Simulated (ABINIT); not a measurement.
# Mg2Si (Fm-3m): G0W0 with ABINIT, start to end, part 3 of 3

How does a plane-wave GW calculation on Mg2Si (Fm-3m) run from the first input to the gap?

ABINIT 10.8.3; PBE and many-body steps on it, plane waves. Known limits of the many-body steps: not at the basis limit; mesh may overstate the screening; coarse k mesh.

So far. Step 4 (Empty states on the mesh, 4×4×4 mesh, 254 bands): On this mesh the gap is 0.203 eV. Step 5 (Screening, 4×4×4 mesh, 246 bands, screening to 195.9 eV): Local fields lower ε∞ by 12 %.

**6. Self-energy, 4×4×4 mesh, 246 bands, screening to 195.9 eV**

The self-energy is evaluated for the states that the input lists, and the levels follow from it, in one-shot runs by the linearised quasiparticle equation.

This step: G0W0 on PBE, plane waves, norm-conserving pseudopotentials.

Contents of run.abi:

```
acell 3*1.0 Angstrom
rprim 
  -0.000000000000 3.175000000000 3.175000000000
  3.175000000000 -0.000000000000 3.175000000000
  3.175000000000 3.175000000000 -0.000000000000
ntypat 2
znucl 12 14
natom 3
typat 1 1 2
xred 
  0.250000000000 0.250000000000 0.250000000000
  0.750000000000 0.750000000000 0.750000000000
  0.000000000000 0.000000000000 0.000000000000
pp_dirpath "pseudos"
pseudos "Mg.upf, Si.upf"
ecut 38
ngkpt 4 4 4
nshiftk 1
shiftk 0 0 0
kptopt 1
chksymbreak 0
istwfk *1
occopt 1
irdwfk 1
optdriver 4
nband 246
gwcalctyp 0
ecutsigx 38
symsigma 1
nkptgw 2
kptgw 
  0.0000000000 0.0000000000 0.0000000000
  0.5000000000 0.5000000000 0.0000000000
bdgw 
  10 16
  11 14
ecuteps 7.2
irdscr 1
ppmodel 1
indata_prefix "in"
outdata_prefix "out"
tmpdata_prefix "tmp"
```

Started as:

```bash
> OMP_NUM_THREADS=1 mpirun -n 4 abinit run.abi > log
```

Numbers of over 12 decimals in the logs are rounded to 6 here.

What it wrote:

```text
.Version 10.8.3 of ABINIT. v10.8.2 released Aug 2026.

 Symmetries : space group Fm -3 m (#225); Bravais cF (face-center cubic)
[... echo of the input left out ...]
== DATASET  1 ==================================================================
-   mpi_nproc: 4, omp_nthreads: 1 (-1 if OMP is not activated)

--- !DatasetInfo
iteration_state: {dtset: 1, }
dimensions: {natom: 3, nkpt: 8, mband: 246, nsppol: 1, nspinor: 1, nspden: 1, mpw: 4909, }
cutoff_energies: {ecut:  38.0, pawecutdg:  -1.0, }
electrons: {nelect:   2.40000000E+01, charge:   0.00000000E+00, occopt:   1.00000000E+00, tsmear:   1.00000000E-02, }

 SIGMA: Calculation of the GW corrections

 Based on a program developped by R.W. Godby, V. Olevano, G. Onida, and L. Reining.
 Incorporated in ABINIT by V. Olevano, G.-M. Rignanese, and M. Torrent.
.Using double precision arithmetic ; gwpc =  8

[... cell and pseudopotentials left out ...]
--------------------------------------------------------------------------------

 ==== K-mesh for the wavefunctions ====
 Number of points in the irreducible wedge :     8
[... list of points left out ...]
 Together with 48 symmetry operations and time-reversal symmetry
 yields    64 points in the full Brillouin Zone.

 ==== Q-mesh for screening function ====
 Number of points in the irreducible wedge :     8
[... list of points left out ...]
 Together with 48 symmetry operations and time-reversal symmetry
 yields    64 points in the full Brillouin Zone.

 vcoul_init : cutoff-mode = AUXILIARY_FUNCTION
 q-points for optical limit:   1
     1)      0.000010    0.000020    0.000030
 setmesh: FFT mesh size selected  =    48x   48x   48
          total number of points  =       110592

 Number of electrons calculated from density =   24.0000; Expected =   24.0000
 average of density, n =  0.055559
 r_s =    1.6257
 omega_plasma =   22.7370 [eV]

 === KS Band Gaps ===
  >>>> For spin  1
   Minimum direct gap =   1.8612 [eV], located at k-point      :   0.0000  0.0000  0.0000
   Fundamental gap    =   0.2028 [eV], Top of valence bands at :   0.0000  0.0000  0.0000
                                       Bottom of conduction at :   0.5000  0.5000  0.0000
 SIGMA fundamental parameters:
 PLASMON POLE MODEL  1
 number of plane-waves for SigmaX                 4909
 number of plane-waves for SigmaC and W            411
 number of plane-waves for wavefunctions          4909
 number of bands                                   246
 number of independent spin polarizations            1
 number of spinorial components                      1
 number of k-points in IBZ                           8
 number of q-points in IBZ                           8
 number of symmetry operations                      48
 number of k-points in BZ                           64
 number of q-points in BZ                           64
 number of frequencies for dSigma/dE                 9
 frequency step for dSigma/dE [eV]                0.25
 number of omega for Sigma on real axis              0
 max omega for Sigma on real axis  [eV]           0.00
 zcut for avoiding poles [eV]                     0.10

 EPSILON^-1 parameters (SCR file):
 dimension of the eps^-1 matrix on file            411
 dimension of the eps^-1 matrix used               411
 number of plane-waves for wavefunctions          4909
 number of bands                                   246
 number of q-points in IBZ                           8
 number of frequencies                               2
 number of real frequencies                          1
 number of imag frequencies                          1

 matrix elements of self-energy operator (all in [eV])

 Perturbative Calculation

--- !SelfEnergy_ee
iteration_state: {dtset: 1, }
kpoint     : [   0.000,    0.000,    0.000, ]
spin       : 1
KS_gap     :    1.861
QP_gap     :    2.344
Delta_QP_KS:    0.483
data: !SigmaeeData |
     Band     E0 <VxcDFT>   SigX SigC(E0)      Z dSigC/dE  Sig(E)    E-E0       E
       10   4.112 -10.076 -11.371   0.473   0.754  -0.326 -10.696  -0.620   3.493
       11   4.112 -10.076 -11.371   0.473   0.754  -0.326 -10.696  -0.620   3.493
       12   4.112 -10.076 -11.371   0.473   0.754  -0.326 -10.696  -0.620   3.493
       13   5.974  -9.239  -5.128  -4.290   0.765  -0.307  -9.376  -0.137   5.837
       14   6.676  -9.526  -5.406  -4.008   0.763  -0.310  -9.440   0.085   6.761
       15   6.676  -9.526  -5.406  -4.008   0.763  -0.310  -9.440   0.085   6.761
       16   6.676  -9.526  -5.406  -4.008   0.763  -0.310  -9.440   0.085   6.761

--- !SelfEnergy_ee
iteration_state: {dtset: 1, }
kpoint     : [   0.500,    0.500,    0.000, ]
spin       : 1
KS_gap     :    2.150
QP_gap     :    2.580
Delta_QP_KS:    0.429
data: !SigmaeeData |
     Band     E0 <VxcDFT>   SigX SigC(E0)      Z dSigC/dE  Sig(E)    E-E0       E
       11   2.165  -9.784 -11.911   1.319   0.744  -0.345 -10.385  -0.601   1.564
       12   2.165  -9.784 -11.911   1.319   0.744  -0.345 -10.385  -0.601   1.564
       13   4.315  -7.735  -4.391  -3.566   0.777  -0.287  -7.907  -0.172   4.144
       14   4.520  -9.451  -5.929  -3.535   0.770  -0.299  -9.461  -0.009   4.510

== END DATASET(S) ==============================================================
================================================================================

 -outvars: echo values of variables after computation  --------
           etotal      0.0000000000E+00
            nband         246
             nkpt           8
          spgroup         225
 [... the other variables as echoed above ...]

 Calculation completed.
```

The job ended after 58 s (4 MPI ranks of Arm Neoverse V1, shared host; peak memory 2.4 GiB; 3.8 min of CPU time).

This step gave:

```yaml
g0w0_gap_on_the_points_computed: 0.6510 eV
starting_gap_on_the_mesh: 0.2028 eV
k_of_the_valence_top: 0, 0, 0
k_of_the_conduction_bottom: 0.5, 0.5, 0
z_at_the_valence_top: 0.754
z_at_the_conduction_bottom: 0.777
least_direct_g0w0_gap_on_the_computed_points: 2.344 eV
```

The gap on the mesh goes from 0.20 eV to 0.65 eV, a correction of +0.45 eV.

Limits: finite bands, cutoff and mesh; coarse k mesh. v1 is the top filled band, c1 the lowest empty one. The levels before and after the correction (eV, zero at the valence-band top of each column):

```tsv
	conduction bottom	valence top
Kohn-Sham	0.20	0.00
G0W0	0.65	0.00
```

```tsv
	level	energy (eV)
Kohn-Sham	Γ v3-v1	0.000
Kohn-Sham	Γ c1	1.861
Kohn-Sham	Γ c2-c4	2.564
Kohn-Sham	(0.5 0.5 0) v2-v1	-1.947
Kohn-Sham	(0.5 0.5 0) c1	0.203
Kohn-Sham	(0.5 0.5 0) c2	0.407
G0W0	Γ v3-v1	0.000
G0W0	Γ c1	2.344
G0W0	Γ c2-c4	3.268
G0W0	(0.5 0.5 0) v2-v1	-1.929
G0W0	(0.5 0.5 0) c1	0.651
G0W0	(0.5 0.5 0) c2	1.017
```

**7. Where the time went**

Times are wall times on 4 MPI ranks of Arm Neoverse V1, shared host, good to a factor of about two.

```tsv
step	time	share	memory (GiB)
ground state	12 s	3 %	0.34
bands along the symmetry lines	17 s	4 %	0.33
empty states on the mesh	2.5 min	38 %	5.3
screening	2.6 min	40 %	2.2
self-energy	58 s	15 %	2.4
```

**8. Outcome**

```
PBE gap              : 0.20 eV, indirect
G0W0 gap on the mesh : 0.65 eV
GW settings          : 4×4×4 mesh, 246 bands, screening to 195.9 eV, Godby-Needs plasmon pole
known limits         : not at the basis limit; mesh may overstate the screening; coarse k mesh
```

What this shows: G0W0 moves the gap on the mesh from 0.20 eV to 0.65 eV (+0.45 eV), with Z of 0.75 and 0.78 at the edges. Local fields lower the RPA ε∞ on this mesh from 31.60 to 27.73. Only 2 of the mesh's irreducible points were corrected, so a valley elsewhere could overtake. Bands and cutoff are finite, so the gap is not at the basis limit. The miss can reach some tenths of an eV and take either sign; the mesh is an error of its own. In the G0W0 run levels were corrected at 2 k points alone, so a gap called «on the mesh» is the least over those, and an edge elsewhere would be missed. The 4×4×4 mesh is coarse for this cell, which bears on the long-range parts of exchange and screening. The RPA ε∞ on this mesh reaches over 25; with a narrow direct gap a coarse mesh can overstate it, and the correction is then too small.

[Paths, hosts, dates, memory and timing lines, banners, echoed tables and standing remarks are left out of the program output.]

[Logs are printed without paths, hosts, clocks, repeated set-up lines and the standing remarks that a program may print on its own settings, such as how far it seeks lower states.]

[Runs of the session that timed out or met a known fault of the program may be left out.]

[Hosts, paths, dates, database ids (printed as entryN), source tags and the programs' standing remarks are cut or masked in the printed files.]

[G0W0 gaps are taken among the corrected bands and points alone; a level outside them can change the order at an edge.]

[Where the unnamed code stands beside ABINIT at settings called matched, ABINIT's density can come from a denser mesh and the files from another edition; pairs whose starting gaps differed by over 0.03 eV were left out, so agreement reads better than it is.]
